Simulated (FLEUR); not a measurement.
Entries from a set of simulations; values are calculated unless marked as measured.

```
! title: CsNiCl3: which magnetic order is lowest
! method: PBE with U = 6 eV on Ni d; all-electron FLAPW, Dirac cores, scalar-relativistic bands
! program: FLEUR MaX-R8.1
! settings of one run: kmax 4.29 1/bohr, gmax 12.9 1/bohr, muffin tin radii Cs: 2.8, Ni: 2.69, Cl: 1.75 bohr, lmax Cs: [10, 8], Ni: [10, 8], Cl: [6, 4], hist occupations, smearing width 0.05 eV, mixer Anderson, mixing 0.05, max iterations 120, stop 0.0001 me/bohr³, collinear spin, 4×4×4 k-mesh, double counting FLL, mesh matched on, starting moments 0 0 2 -2 0 0 0 0 0 0 μB
! cost: 3 runs, 43 min in all on 4 MPI ranks of Arm Neoverse V1, shared host (the runs of this entry)
! notes: This is the lowest of 3 finished starts, no proof of the ground state.
! lowest state found: antiferromagnetic (initial antiferro +-)
! largest site spin moment: 1.68 μB
! next finished state: ferromagnetic, 2.52 meV a seeded atom higher
! spinless run over the lowest (under a U no clean measure of the moments): 2342 meV a seeded atom
CELL_PARAMETERS angstrom
7.11850 0.00000 0.00000
-3.55925 6.16480 0.00000
0.00000 0.00000 5.90850
ATOMIC_POSITIONS crystal
Cs 0.33333 0.66667 0.75000
Cs 0.66667 0.33333 0.25000
Ni 0.00000 0.00000 0.00000
Ni 0.00000 0.00000 0.50000
Cl 0.15432 0.30864 0.25000
Cl 0.84568 0.15432 0.75000
Cl 0.69136 0.84568 0.25000
Cl 0.84568 0.69136 0.75000
Cl 0.15432 0.84568 0.25000
Cl 0.30864 0.15432 0.75000
```

[Logs and program files are shortened in this print: banners, set-up blocks, solver, clock and traceback lines can be left out without a mark of their own.]

[Logs are printed without paths, hosts, clocks, repeated set-up lines and the standing remarks that a program may print on its own settings, such as how far it seeks lower states.]

[Hosts, paths, dates, database ids (printed as entryN), source tags and the programs' standing remarks are cut or masked in the printed files.]

[Where a cell is said to come from a database of computed structures, the database is the Materials Project.]
